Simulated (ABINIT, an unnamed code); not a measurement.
Planning a run of ABINIT 10.8.3.22 (patched build) on BaO (Fm-3m). The input:

```
acell 3*1.0 Angstrom
rprim 
  -0.000000000000 2.750000000000 2.750000000000
  2.750000000000 -0.000000000000 2.750000000000
  2.750000000000 2.750000000000 -0.000000000000
ntypat 2
znucl 56 8
natom 2
typat 1 2
xred 
  0.000000000000 0.000000000000 0.000000000000
  0.500000000000 0.500000000000 0.500000000000
pp_dirpath "pseudos"
pseudos "Ba.upf, O.upf"
ecut 36
iscf -2
irdden 1
kptopt 0
nkpt 50
kpt 
  0.00000000 0.00000000 0.00000000
  0.06250000 0.00000000 0.06250000
  0.12500000 0.00000000 0.12500000
  0.18750000 0.00000000 0.18750000
  0.25000000 0.00000000 0.25000000
  0.31250000 0.00000000 0.31250000
  0.37500000 0.00000000 0.37500000
  0.43750000 0.00000000 0.43750000
  0.50000000 0.00000000 0.50000000
  0.51562500 0.03125000 0.51562500
  0.53125000 0.06250000 0.53125000
  0.54687500 0.09375000 0.54687500
  0.56250000 0.12500000 0.56250000
  0.57812500 0.15625000 0.57812500
  0.59375000 0.18750000 0.59375000
  0.60937500 0.21875000 0.60937500
  0.62500000 0.25000000 0.62500000
  0.37500000 0.37500000 0.75000000
  0.32812500 0.32812500 0.65625000
  0.28125000 0.28125000 0.56250000
  0.23437500 0.23437500 0.46875000
  0.18750000 0.18750000 0.37500000
  0.14062500 0.14062500 0.28125000
  0.09375000 0.09375000 0.18750000
  0.04687500 0.04687500 0.09375000
  0.00000000 0.00000000 0.00000000
  0.06250000 0.06250000 0.06250000
  0.12500000 0.12500000 0.12500000
  0.18750000 0.18750000 0.18750000
  0.25000000 0.25000000 0.25000000
  0.31250000 0.31250000 0.31250000
  0.37500000 0.37500000 0.37500000
  0.43750000 0.43750000 0.43750000
  0.50000000 0.50000000 0.50000000
  0.50000000 0.46875000 0.53125000
  0.50000000 0.43750000 0.56250000
  0.50000000 0.40625000 0.59375000
  0.50000000 0.37500000 0.62500000
  0.50000000 0.34375000 0.65625000
  0.50000000 0.31250000 0.68750000
  0.50000000 0.28125000 0.71875000
  0.50000000 0.25000000 0.75000000
  0.50000000 0.21875000 0.71875000
  0.50000000 0.18750000 0.68750000
  0.50000000 0.15625000 0.65625000
  0.50000000 0.12500000 0.62500000
  0.50000000 0.09375000 0.59375000
  0.50000000 0.06250000 0.56250000
  0.50000000 0.03125000 0.53125000
  0.50000000 0.00000000 0.50000000
istwfk *1
nband 15
nbdbuf 2
tolwfr 1e-08
nstep 40
prtwf 0
prtvol 0
indata_prefix "in"
outdata_prefix "out"
tmpdata_prefix "tmp"
```

The database entry behind the starting cell differs from later determinations by our own check (about 0.7 % short), so it need not match the best structure at ambient conditions.

```sh
abinit run.abi > log
```

Estimate wall time and host memory on 1 MPI rank of Arm Neoverse V1, shared host.

It took 25 s; on shared hardware allow 12 s to 50 s. Peak host memory was 0.09 GiB.

[Paths, hosts, dates, memory and timing lines, banners, echoed tables and standing remarks are left out of the program output.]

[Logs are printed without paths, hosts, clocks, repeated set-up lines and the standing remarks that a program may print on its own settings, such as how far it seeks lower states.]

[Runs of the session that timed out or met a known fault of the program may be left out.]

[Hosts, paths, dates, database ids (printed as entryN), source tags and the programs' standing remarks are cut or masked in the printed files.]

[G0W0 gaps are taken among the corrected bands and points alone; a level outside them can change the order at an edge.]

[Where the unnamed code stands beside ABINIT at settings called matched, ABINIT's density can come from a denser mesh and the files from another edition; pairs whose starting gaps differed by over 0.03 eV were left out, so agreement reads better than it is.]
